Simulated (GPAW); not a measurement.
# Optical spectrum of BP, level by level, part 2 of 2

How far do the settings move the optical read-outs of BP?

GPAW 26.7.0; DFT, LDA, plane-wave PAW (GPAW data sets), scalar-relativistic, RPA, optical limit.

So far, electronic dielectric constant ε∞, mean over x, y and z (by symmetry where fewer were run): step 4 (dielectric function, RPA) 9.08.

## 7. A changed input

In this try the input is made faulty on purpose, to show what that does.

Contents of df.py:

```python
from gpaw.response.df import DielectricFunction

df = DielectricFunction('full.gpw', frequencies={'type': 'nonlinear', 'domega0': 0.03, 'omega2': 8},
                        ecut=30,
                        eta=2.0,
                        nbands=19,
                        txt='df.txt')
for direction in ['x']:
    df.get_dielectric_function(xc='RPA', direction=direction, filename=f'df_{direction}.csv')
```

On the command line:

```sh
$ OMP_NUM_THREADS=1 python df.py
```

Log:

```text
Using integrator: PointIntegrator
NonLinearFrequencyDescriptor(from 0.000 to 52.232 eV, 471 points)
Nonperiodic BCs:  [False False False]
Using integrator: PointIntegrator
NonLinearFrequencyDescriptor(from 0.000 to 52.232 eV, 471 points)
Nonperiodic BCs:  [False False False]

Calculating chi0 body with:
    Ground state adapter containing:
    Number of spins: 1
    Number of kpoints: 4096
    Number of irreducible kpoints: 145
    Number of completely occupied states: 4
    Number of partially occupied states: 4

    Linear response parametrization:
    q_c: [0.0, 0.0, 0.0]
    Number of frequency points: 471
    Planewave cutoff: 30.0
    Number of bands: 19
    Number of planewaves: 15
    Broadening (eta): 2.0

Integrating chi0 body.

Symmetries of q_c:
    Direct symmetries (Uq -> q): 24
    Indirect symmetries (TUq -> q): 24
In total 48 allowed symmetries.

145 groups of equivalent kpoints. 96.4599609375% reduction.

Integral kind: spectral function

Calculating chi0 optical extensions with:
    Ground state adapter containing:
    Number of spins: 1
    Number of kpoints: 4096
    Number of irreducible kpoints: 145
    Number of completely occupied states: 4
    Number of partially occupied states: 4

    Linear response parametrization:
    Number of frequency points: 471
    Planewave cutoff: 30.0
    Number of bands: 19
    Number of planewaves: 15
    Broadening (eta): 2.0
Integrating chi0 head and wings.

Symmetries of q_c:
    Direct symmetries (Uq -> q): 24
    Indirect symmetries (TUq -> q): 24
In total 48 allowed symmetries.

145 groups of equivalent kpoints. 96.4599609375% reduction.

Integral kind: spectral function wings
```

Run time: 4.3 s. Hardware: 1 thread of Arm Neoverse V1, shared host; peak memory 0.2 GiB.

The run finished. A setting was moved off its sound value on purpose, so it serves as a test and not as the result.

The fault put into the input: a broadening of electronvolts.

The base run's input doesn't have this fault.

ε∞ goes from 9.08 to 8.25 and the main peak goes from 6.26 to 6.09 eV, at about the same cost with the bands' step included (this step alone took 4.3 s, against 4.8 s). The lines are 2 eV wide here and 0.1 eV there, which moves peaks by itself.

The Im ε has structure finer than the step of the table below, so its rows give means over 1 eV, whole bins alone (the curve runs from 0 to 25.0 eV). Peaks (eV: height): sound run 5.8: 32.0, 6.3: 32.5; this run 6.1: 8.79.

The runs together. Table of Im ε by photon energy; means over each step:

| photon energy (eV) | sound run | this run |
| --- | --- | --- |
| 1 | 0.0524 | 0.770 |
| 2 | 0.139 | 1.75 |
| 3 | 0.628 | 3.20 |
| 4 | 4.93 | 5.25 |
| 5 | 12.5 | 7.50 |
| 6 | 26.9 | 8.69 |
| 7 | 10.6 | 8.02 |
| 8 | 8.20 | 6.49 |
| 9 | 4.25 | 5.02 |
| 10 | 3.21 | 3.85 |
| 11 | 2.37 | 2.99 |
| 12 | 1.67 | 2.36 |
| 13 | 1.42 | 1.88 |
| 14 | 1.04 | 1.52 |
| 15 | 0.831 | 1.24 |
| 16 | 0.670 | 1.02 |
| 17 | 0.519 | 0.847 |
| 18 | 0.434 | 0.714 |
| 19 | 0.374 | 0.613 |
| 20 | 0.377 | 0.535 |
| 21 | 0.321 | 0.468 |
| 22 | 0.304 | 0.407 |
| 23 | 0.274 | 0.348 |
| 24 | 0.129 | 0.291 |

## 8. Long-range kernel, α = 0.35 with scissors of 0.5 eV

The long-range kernel −α/q² adds an attraction of electron and hole with one typed parameter; it suits continuum excitons, not bound series.

This step: DFT, LDA, plane-wave PAW (GPAW data sets), scalar-relativistic, linear-response TDDFT with the long-range kernel, α = 0.35, optical limit (GPAW 26.7.0).

Contents of df.py:

```python
from gpaw.response.df import DielectricFunction

df = DielectricFunction('full.gpw', frequencies={'type': 'nonlinear', 'domega0': 0.03, 'omega2': 8},
                        ecut=30,
                        eta=0.1,
                        nbands=19,
                        eshift=0.5,
                        txt='df.txt')
for direction in ['x']:
    df.get_dielectric_function(xc='LR0.35', direction=direction, filename=f'df_{direction}.csv')
```

On the command line:

```sh
$ OMP_NUM_THREADS=1 python df.py
```

Log:

```text
Using integrator: PointIntegrator
NonLinearFrequencyDescriptor(from 0.000 to 52.232 eV, 471 points)
Nonperiodic BCs:  [False False False]
Using integrator: PointIntegrator
NonLinearFrequencyDescriptor(from 0.000 to 52.232 eV, 471 points)
Nonperiodic BCs:  [False False False]

Calculating chi0 body with:
    Ground state adapter containing:
    Number of spins: 1
    Number of kpoints: 4096
    Number of irreducible kpoints: 145
    Number of completely occupied states: 4
    Number of partially occupied states: 4

    Linear response parametrization:
    q_c: [0.0, 0.0, 0.0]
[...]
Calculating chi0 optical extensions with:
    Ground state adapter containing:
    Number of spins: 1
    Number of kpoints: 4096
    Number of irreducible kpoints: 145
    Number of completely occupied states: 4
    Number of partially occupied states: 4

    Linear response parametrization:
    Number of frequency points: 471
    Planewave cutoff: 30.0
    Number of bands: 19
    Number of planewaves: 15
    Broadening (eta): 0.1
Integrating chi0 head and wings.

Symmetries of q_c:
    Direct symmetries (Uq -> q): 24
    Indirect symmetries (TUq -> q): 24
In total 48 allowed symmetries.

145 groups of equivalent kpoints. 96.4599609375% reduction.

Integral kind: spectral function wings
```

The job ended after 4.3 s (1 thread; peak memory 0.2 GiB).

This step gave:

- electronic dielectric constant ε∞, mean over x, y and z (by symmetry where fewer were run): 10.45
- main peak of Im epsilon, first axis: 5.720 eV

The Im ε has structure finer than the step of the table below, so its rows give means over 1 eV, whole bins alone (the curve runs from 0 to 25.0 eV). Peaks (eV: height): base run 5.8: 32.0, 6.3: 32.5; long-range kernel, α = 0.35 with scissors of 0.5 eV 5.7: 40.4, 6.6: 20.8.

The runs together. Im ε against photon energy; means over each step:

| photon energy (eV) | base run | long-range kernel, α = 0.35 with scissors of 0.5 eV |
| --- | --- | --- |
| 1 | 0.0524 | 0.0639 |
| 2 | 0.139 | 0.166 |
| 3 | 0.628 | 0.465 |
| 4 | 4.93 | 6.04 |
| 5 | 12.5 | 20.5 |
| 6 | 26.9 | 30.0 |
| 7 | 10.6 | 11.2 |
| 8 | 8.20 | 5.92 |
| 9 | 4.25 | 4.51 |
| 10 | 3.21 | 2.52 |
| 11 | 2.37 | 2.41 |
| 12 | 1.67 | 1.55 |
| 13 | 1.42 | 1.43 |
| 14 | 1.04 | 0.950 |
| 15 | 0.831 | 0.861 |
| 16 | 0.670 | 0.650 |
| 17 | 0.519 | 0.549 |
| 18 | 0.434 | 0.434 |
| 19 | 0.374 | 0.371 |
| 20 | 0.377 | 0.335 |
| 21 | 0.321 | 0.369 |
| 22 | 0.304 | 0.265 |
| 23 | 0.274 | 0.304 |
| 24 | 0.129 | 0.178 |

ε∞ goes from 9.08 to 10.4 and the main peak, at 6.26 eV before, now lies at 5.72 eV, at about the same cost with the bands' step included (this step alone took 4.3 s, against 4.8 s). Kernel and scissors change together here, so their effects are mixed.

## 9. The ladder

Missteps, static runs and runs along another axis are left out of this table.

Times include the step that made the bands; memory is that of the last step alone.

Times are for 1 thread of Arm Neoverse V1, shared host. The series side by side:

| no. | run | electronic dielectric constant ε∞, mean over x, y and z (by symmetry where fewer were run) | main peak of Im epsilon, first axis (eV) | time | memory (GiB) |
| --- | --- | --- | --- | --- | --- |
| 1 | dielectric function, RPA | 9.079 | 6.260 | 28 s | 0.2 |
| 2 | fewer bands | 8.987 | 6.263 | 27 s | 0.2 |
| 3 | scissors of 1 eV | 7.955 | 7.256 | 28 s | 0.2 |
| 4 | long-range kernel, α = 0.35 with scissors of 0.5 eV | 10.45 | 5.720 | 28 s | 0.2 |

## 10. Summary of results

```
electronic dielectric constant ε∞, mean over x, y and z (by symmetry where fewer were run) (RPA) : 9.08
main peak of Im epsilon, first axis                                                              : 6.26 eV
```

**Reading.** ε∞, missteps apart, moves most in “long-range kernel, α = 0.35 with scissors of 0.5 eV” (+15 %), “scissors of 1 eV” (-12 %) and “fewer bands” (-1 %). On the mesh the gap is 1.20 eV and the least direct gap 3.38 eV, so on this mesh the band edges lie at different points. Across the runs of step 9 the electronic dielectric constant ε∞, mean over x, y and z (by symmetry where fewer were run) runs from 7.96 (scissors of 1 eV) to 10.4 (long-range kernel, α = 0.35 with scissors of 0.5 eV). In the base spectrum excitons and phonon-assisted transitions are missing; LDA gaps are as a rule too small, which pulls the onset down and ε∞ up. Long-range and bootstrap kernels model the attraction of electron and hole only roughly. The sum runs over mesh points, so small or evenly spaced maxima can still be ripples of the mesh.

[Machine, clock and banner lines and Python warnings are left out of the logs.]

[Logs are printed without paths, hosts, clocks, repeated set-up lines and the standing remarks that a program may print on its own settings, such as how far it seeks lower states.]

[Hosts, paths, dates, database ids (printed as entryN), source tags and the programs' standing remarks are cut or masked in the printed files.]
